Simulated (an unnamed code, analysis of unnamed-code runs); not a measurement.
# V_H in MgH2 (P4_2/mnm), charge 0, part 2 of 2

Wanted: the geometry of V_H at charge 0 in MgH2 (P4_2/mnm), and the states that it brings. We take a cell of 72 host atoms with 1 H taken out.

unnamed code; plane-wave PAW DFT, r2SCAN; relaxation and single points of a defect supercell.

So far: The starting structure; Relaxation, r2SCAN.

## 3. Single point

Level of this step: plane-wave PAW DFT, r2SCAN; single point of a neutral defect supercell on the structure relaxed with r2SCAN (unnamed code).

This run also reports how far each state near the gap is spread, and the spin density at the nuclei.

q0_M1.point/input.yaml

```yaml
crystal:
  checkpoint: "../q0_M1.relax_smeared.run"
  host: checkpoint
basis:
  ecutwfc: 500
  xc_grid: 2
hamiltonian:
  xc: r2scan
kpoints:
  mp_grid: { grid: [1, 1, 1] }
magnetization:
  spin_polarized: true
  initial_magnetization: 1
  spin_locking: { lock_magnetization: hard }
scf:
  occupations: { method: fermi_dirac, width: 0.01 }
  max_iter: 100
output:
  forces: true
  eigenvalues: true
  charged_corrections:
    epsilon: [4.16, 4.16, 4.21]
    static_epsilon: [11.89, 11.89, 8.5]
    defect_position: [0.402304, 0.597696, 0.5]
  eigenstates: { localisation: true }
  populations: true
  efg: {}
  band_densities: [{ bands: [v1, v1] }, { bands: [c1, c1] }]
  write_density: true
  write_potential: true
  volumetric_format: npy
checkpoint:
  read: "../q0_M1.relax_smeared.run"
  write: "../q0_M1.point.run"
  compress: false
  write_wavefunctions: false
  write_every: 100000
```

On the command line:

```
$ dft run input.yaml --threads 4 --pin off --max-ram 7536MiB --backend cpu --events-out ev --progress --plain --runs-dir out
```

Numbers of over 12 decimals in the logs are rounded to 6 here.

Log:

```text
[...]
crystal.checkpoint: the structure is that of <dir>, a `relax` run, at its step 5: its result, under r2scan at a charge of 0 e; 71 atoms read, 0 with a starting moment; crystal.structure_sha256 for this input is
[...]
Crystal: 71 atoms, lattice volume = 723.315 Å³
Basis set: ecut = 500 eV, 18333 PW (Γ), exchange–correlation on 144×144×144 points (8 copies of the dense FFT grid, shifted against one another)
Bands: 215, of which v1, the nominal top of the filled ones, is band 144 counted from 1 (143 counted from 0)
Symmetry: 1 space group operations
[...]
k-points: 1
[...]
Stability of the state it starts from, as read at its close in the collinear treatment: not read, because the mixer in use, unlike msr1, does not test its closes by its own steps (another_mixer); its run was given moments
Starting moments: Σ|m| = 1 μB on 71 of 71 sites; this step starts from the density that it was given
[...]
SCF iter   1: F=—  HF=-46999.837189 eV  |F-HF|=—  |Δ(HF+E_count)|=         —  Δρ=1.13e-6 (↑1.13e-6 ↓1.11e-6)  dr2=2.66e-8  dr2_τ=1.80e-10  dr2_m=7.32e-12  M=1.000 μB ∫|m|=1.090 μB  β_m=1.20  ethr=2.94e-11  ⟨swp⟩=3.5  Hψ=1045  notcnv=0
[...]
SCF iter   2: F=-46999.837189 eV  HF=-46999.837189 eV  |F-HF|=1.66e-8  |Δ(HF+E_count)|=   1.26e-8  Δρ=8.40e-7 (↑8.38e-7 ↓8.40e-7)  dr2=1.53e-8  dr2_τ=1.01e-10  dr2_m=5.19e-13  M=1.000 μB ∫|m|=1.090 μB  ethr=9.28e-12  ⟨swp⟩=6.0  Hψ=1439  notcnv=0
SCF 1 converged in 2 iterations: F = -46999.837189 eV  dr2 = 1.53e-8
[...]
this state was not tested for a lower state beside it, because the mixer in use, unlike msr1, does not test its closes by its own steps (another_mixer; see scf.mixing.algorithm and scf.lower_state_search)
SCF converged after 2 iterations
Magnetization: 1.0000 μB (144.0000 up, 143.0000 down)
Absolute magnetization: 1.0893 μB (∫|ρ↑−ρ↓|, with the PAW one-centre terms)
[...]
Per-site moments (μB) at R_I (Å): [(0.000875708, 0.797599), (0.000341066, 0.796411), (0.00184105, 0.799440), [... 68 left out ...]
Free energy (F): -46999.837189 eV
[...]
Internal energy: -46999.837189 eV  (E = F + TS)
E sigma→0 (E₀):  -46999.837189 eV
Fermi energy:    4.892136 (↑ 5.472585, ↓ 3.464488) eV
[...]
--- Forces (eV/Å), atoms counted from 1 ---
  atom   1  Mg     0.00095767     0.00055684     0.00074121
  atom   2  Mg     0.00012215     0.00032332     0.00036143
  [... 22 atoms left out ...]
  atom  25  Mg     0.00240575    -0.00251038    -0.00035051
  [... 1 atom left out ...]
  atom  27  H     -0.00010324     0.00122780    -0.00102367
  atom  28  H     -0.00124182     0.00014325    -0.00091683
  [... 3 atoms left out ...]
  atom  32  H     -0.00054102     0.00120575     0.00054247
  [... 1 atom left out ...]
  atom  34  H     -0.00074140     0.00039130     0.00048596
  [... 12 atoms left out ...]
  atom  47  H      0.00179381    -0.00207788     0.00019426
  [... 13 atoms left out ...]
  atom  61  Mg    -0.00143085     0.00170907     0.00268003
  [... 2 atoms left out ...]
  atom  64  H      0.00136527     0.00074266    -0.00047313
  [... 2 atoms left out ...]
  atom  67  Mg    -0.00139166     0.00100478    -0.00259466
  [... 2 atoms left out ...]
  atom  70  H      0.00100432     0.00060265     0.00110312
  [... 1 atom left out ...]
  max |Σ_I F_I| component: 1.16e-2 eV/Å
--- PAW observables at the nuclei: V_zz in 10²¹ V/m², potentials from the cell's mean, atoms counted from 1 ---
  [... 48 lines on atoms farther from the defect left out ...]
  atom  25  Mg V_zz =    -0.914984   η = 0.3820   by run symmetry: allowed
            electrostatic potential = -1097.988565 V   contact ρ = 7782.647258 e/Å³   contact ρ_s (e/Å³): all electrons +0.703113, valence +0.693001
  [... 2 lines on atoms farther from the defect left out ...]
  atom  27  H  V_zz =    -0.545553   η = 0.5953   by run symmetry: allowed
[...]
atom  28  H  V_zz =    -0.545563   η = 0.5950   by run symmetry: allowed
[...]
atom  32  H  V_zz =    -0.545636   η = 0.5954   by run symmetry: allowed
[...]
atom  34  H  V_zz =    -0.545531   η = 0.5957   by run symmetry: allowed
[...]
atom  47  H  V_zz =    -0.515667   η = 0.3830   by run symmetry: allowed
[...]
atom  61  Mg V_zz =    +0.857437   η = 0.4459   by run symmetry: allowed
[...]
atom  64  H  V_zz =    -0.537539   η = 0.5858   by run symmetry: allowed
[...]
atom  67  Mg V_zz =    +0.856232   η = 0.4473   by run symmetry: allowed
[...]
atom  70  H  V_zz =    -0.537562   η = 0.5855   by run symmetry: allowed
[...]
--- Band table (eV) ---
[...]
--- Löwdin populations: 71 sites ---
  site symbol       q [e]    m [muB]
     0     Mg      8.5175     0.0030
     1     Mg      8.5158     0.0003
  [... 22 atoms left out ...]
    24     Mg      8.6441     0.1485
  [... 1 atom left out ...]
    26      H      1.7064     0.0121
    27      H      1.7064     0.0121
  [... 3 atoms left out ...]
    31      H      1.7064     0.0121
  [... 1 atom left out ...]
    33      H      1.7064     0.0121
  [... 12 atoms left out ...]
    46      H      1.7037     0.0381
  [... 13 atoms left out ...]
    60     Mg      8.6489     0.1452
  [... 2 atoms left out ...]
    63      H      1.7061     0.0123
  [... 2 atoms left out ...]
    66     Mg      8.6490     0.1454
  [... 2 atoms left out ...]
    69      H      1.7061     0.0123
  [... 1 atom left out ...]
  spilling = 0.006441 (of n_electrons = 287.000000)
--- Band densities, each state counted as filled ---
  window                                       electrons  max residual (eV)  cut levels
  bands: [v1, v1]                    1.000000 + 1.000000             6.9e-5           0
  bands: [c1, c1]                    1.000000 + 1.000000             2.7e-5           0
```

Wall time 12 s (4 threads of AMD EPYC 9R45, shared host); peak memory 1.7 GiB.

From eigenstates.tsv, first k-point; energies on the run's zero. The participation number counts the atoms that a state is spread over, of 71; bands count from 0.

| spin | band | energy (eV) | occupation | participation | largest share on | share |
| --- | --- | --- | --- | --- | --- | --- |
| down | 137 | 1.205 | 1.00 | 17.3 | H65 | 0.12 |
| down | 138 | 1.208 | 1.00 | 17.1 | H18 | 0.11 |
| down | 139 | 1.208 | 1.00 | 17.1 | H62 | 0.09 |
| down | 140 | 1.209 | 1.00 | 16.7 | H10 | 0.15 |
| down | 141 | 1.209 | 1.00 | 17.2 | H47 | 0.14 |
| down | 142 | 1.227 | 1.00 | 46.1 | H45 | 0.06 |
| down | 143 | 5.696 | 0.00 | 15.3 | Mg25 | 0.13 |
| down | 144 | 6.876 | 0.00 | 58.6 | H47 | 0.02 |
| down | 145 | 7.414 | 0.00 | 59.7 | Mg2 | 0.03 |
| down | 146 | 7.516 | 0.00 | 48.8 | Mg19 | 0.03 |
| down | 147 | 7.533 | 0.00 | 62.2 | Mg2 | 0.03 |
| up | 138 | 1.185 | 1.00 | 16.8 | H17 | 0.08 |
| up | 139 | 1.191 | 1.00 | 14.2 | H38 | 0.13 |
| up | 140 | 1.192 | 1.00 | 18.8 | H12 | 0.11 |
| up | 141 | 1.200 | 1.00 | 16.8 | H18 | 0.08 |
| up | 142 | 1.213 | 1.00 | 38.5 | H45 | 0.06 |
| up | 143 | 4.089 | 1.00 | 10.6 | Mg25 | 0.17 |
| up | 144 | 6.856 | 0.00 | 58.9 | H9 | 0.02 |
| up | 145 | 7.391 | 0.00 | 65.6 | Mg55 | 0.02 |
| up | 146 | 7.492 | 0.00 | 44.4 | Mg61 | 0.06 |
| up | 147 | 7.507 | 0.00 | 55.6 | Mg42 | 0.04 |
| up | 148 | 7.512 | 0.00 | 49.0 | Mg48 | 0.03 |

Under r2SCAN at the zone centre alone, the highest filled state is spin up, spread over 11 of 71 atoms, and the lowest empty one, 1.61 eV above it, is spin down, spread over 15 of 71 atoms.

Valence electrons by atom (Löwdin), nearest atoms first, with the excess over far atoms of the same element, which can also hold differences between inequivalent host sites (the log counts sites from 0):

| atom | distance from the centre (Å) | electrons | excess |
| --- | --- | --- | --- |
| Mg25 | 1.93 | 8.644 | 0.127 |
| Mg67 | 1.96 | 8.649 | 0.132 |
| Mg61 | 1.96 | 8.649 | 0.131 |
| H47 | 2.46 | 1.704 | -0.006 |
| H32 | 2.73 | 1.706 | -0.003 |
| H27 | 2.73 | 1.706 | -0.003 |
| H28 | 2.73 | 1.706 | -0.003 |
| H34 | 2.73 | 1.706 | -0.003 |

The atoms' spheres hold 0.21 of the 1 μB, none over 0.03 μB.

Isotropic hyperfine couplings from the contact spin densities (Fermi contact term with core polarisation, no dipolar part), the largest:

| atom | isotope | distance from the centre (Å) | contact spin density (e/Å³) | A (MHz) |
| --- | --- | --- | --- | --- |
| H47 | 1H | 2.46 | 0.0596 | 39.5 |
| Mg67 | 25Mg | 1.96 | 0.835 | -33.9 |
| Mg61 | 25Mg | 1.96 | 0.833 | -33.8 |
| Mg25 | 25Mg | 1.93 | 0.703 | -28.5 |
| H32 | 1H | 2.73 | 0.0316 | 21.0 |
| H27 | 1H | 2.73 | 0.0316 | 20.9 |
| H28 | 1H | 2.73 | 0.0316 | 20.9 |
| H34 | 1H | 2.73 | 0.0316 | 20.9 |
| H15 | 1H | 2.74 | 0.0303 | 20.1 |
| H9 | 1H | 2.74 | 0.0303 | 20.0 |

Spin density in the ab plane at fractional z = 0.500, through the centre, with atoms of Mg and H within 0.45 Å of it.

Ten even steps from '_' (-0.003 e/Å³) to '@' (0.094 e/Å³), each cell a mean:
```
__________________________________________________
__________________________________________________
__________________________________________________
__________________________________________________
__________________________________________________
____________..__..::::....________________________
________________--====--::..______________________
____________..--++##**++--::..____________________
__________..::++##%%@@##++--..____________________
__________..::==##@@@@@@##==::______________....__
____________::--++##@@%%**==..____________________
____________..::==++##**++::______________________
______________..::--==--::________________________
________________........______::....______________
____________________________..--::..______________
____________________________..::::..______________
______________________________....________________
__________________________________________________
__________________________________________________
__________________________________________________
__________________________________________________
____________________..____________________________
__________________________________________________
__________________________________________________
```
Columns run along a (9.0 Å), rows up along b (9.0 Å). Atoms in or near the plane, at fractional coordinates: Mg at (0.25, 0.25), H at (0.40, 0.10), H at (0.10, 0.40), Mg at (0.25, 0.75), H at (0.10, 0.90), Mg at (0.75, 0.25), H at (0.90, 0.10), H at (0.60, 0.40), Mg at (0.75, 0.75), H at (0.90, 0.60), H at (0.60, 0.90).

Valence density in the ab plane at fractional z = 0.500, through the centre, with atoms of Mg and H within 0.45 Å of it. It is the smooth field of the valence electrons, not physical close to the nuclei.

Values in e/Å³, 13 rows by 16 columns, each cell a mean:
```
 0  1  0  0  0  0  0  0  0  1  0  0  0  0  0  0
 0  1  1  0  0  0  0  0  0  1  1  0  0  0  0  0
 0  0  0  4  7  0  0  0  0  0  0  4  7  0  0  0
 0  0  0  6 12  1  0  0  0  0  0  7 11  1  0  0
 0  0  0  0  0  0  0  0  0  0  0  0  0  0  1  0
 0  0  0  0  0  0  0  0  0  0  0  0  0  0  1  0
 0  0  0  0  0  0  0  0  0  0  0  0  0  0  0  0
 0  1  1  0  0  0  0  0  0  1  1  0  0  0  0  0
 0  0  0  1  1  0  0  0  0  0  0  1  1  0  0  0
 0  0  0  8 15  1  0  0  0  0  0  8 15  1  0  0
 0  0  0  1  3  0  0  0  0  0  0  2  3  0  0  0
 0  0  0  0  0  0  1  1  0  0  0  0  0  0  1  1
 0  0  0  0  0  0  0  0  0  0  0  0  0  0  0  0
```
Columns run along a (9.0 Å), rows up along b (9.0 Å). Atoms in or near the plane, at fractional coordinates: Mg at (0.25, 0.25), H at (0.40, 0.10), H at (0.10, 0.40), Mg at (0.25, 0.75), H at (0.10, 0.90), Mg at (0.75, 0.25), H at (0.90, 0.10), H at (0.60, 0.40), Mg at (0.75, 0.75), H at (0.90, 0.60), H at (0.60, 0.90).

Electrostatic potential energy in the ab plane at fractional z = 0.500, through the centre, with atoms of Mg and H within 0.45 Å of it. With pseudopotentials it is smooth inside the atoms' cores, unlike the true potential.

Ten even steps from '0' (-51 eV) to '9' (8 eV), each cell a mean:
```
9999999999999999999999999
9846999999999964899999999
9835999999999963899999999
9988877789999998887789999
9999731378999999852258999
9998600058999999730037999
9998610168999999840048999
9999864689999999875578999
9999988899999999988898679
9999999999999999999998349
9999999999999999999999789
9999999999999999999999999
9999999999999999999999999
9847999999999964899999999
9736999999999953899999999
9988877789999998987789999
9999731378999999852158999
9998600058999999730027999
9998710168999999840048999
9999865689999999875578999
9999988897689999988888679
9999999996279999999998349
9999999998799999999999789
9999999999999999999999999
```
Columns run along a (9.0 Å; values clipped at the 3rd and 97th percentile), rows up along b (9.0 Å). Atoms in or near the plane, at fractional coordinates: Mg at (0.25, 0.25), H at (0.40, 0.10), H at (0.10, 0.40), Mg at (0.25, 0.75), H at (0.10, 0.90), Mg at (0.75, 0.25), H at (0.90, 0.10), H at (0.60, 0.40), Mg at (0.75, 0.75), H at (0.90, 0.60), H at (0.60, 0.90).

From the caveats of place-levels on the r2SCAN run of this state at the zone centre alone, each cut to its opening words:

- charge 0 (1 μB): its only k-point is the zone centre, where a defect's energies can be off by tenths of an eV or more
- charge 0 (1 μB): flagged: stability check not made

## 4. Results

- charge: 0
- total moment: 1.00 μB, locked in the input
- energy gained in the first finished relaxation of this state as set up: 0.47 eV, from the randomly displaced start
- largest displacement from the ideal sites: 0.02 Å
- atoms nearest to the centre: Mg 1.93, Mg 1.96, Mg 1.96, H 2.46, H 2.73, H 2.73, H 2.73, H 2.73, H 2.74, H 2.74, H 2.74, H 2.74 Å
- highest filled state at the first k-point: spin up, spread over 11 of 71 atoms
- lowest empty state at the first k-point: 1.61 eV above it, spin down, spread over 15 of 71 atoms
- largest contact hyperfine coupling: 39 MHz (1H, H47)

At charge 0 the cell relaxes by 0.47 eV from its start (a figure that depends in part on that start) in its first finished relaxation; after the last one (r2SCAN) atoms stand up to 0.02 Å from the ideal sites; at the first k-point the highest filled state is spread over 11 of 71 atoms and the lowest empty one lies 1.61 eV above it. place-levels (r2SCAN) holds charge 0 at 1 μB. The energy fell by 0.475 eV from the randomly displaced start; against the sites as typed, H47 ends farthest off, by 0.02 Å, once the mean shift is taken out. Keep in mind: sampling at the zone centre alone can move energies of charged and open-shell states by tenths of an eV or more in cells of this size; the images are only 9.0 Å apart; r2SCAN makes the gap too small and tends to spread out bound carriers.

[Logs are printed without paths, hosts, clocks, repeated set-up lines and the standing remarks that a program may print on its own settings, such as how far it seeks lower states.]

[Hosts, paths, dates, database ids (printed as entryN), source tags and the programs' standing remarks are cut or masked in the printed files.]

[A defect's name tells the site on which it was built; relaxed atoms can leave that site.]

[For some hosts the program warned that the k-mesh of the response run may be too coarse for force constants and the static dielectric constant; such warnings are not shown here.]
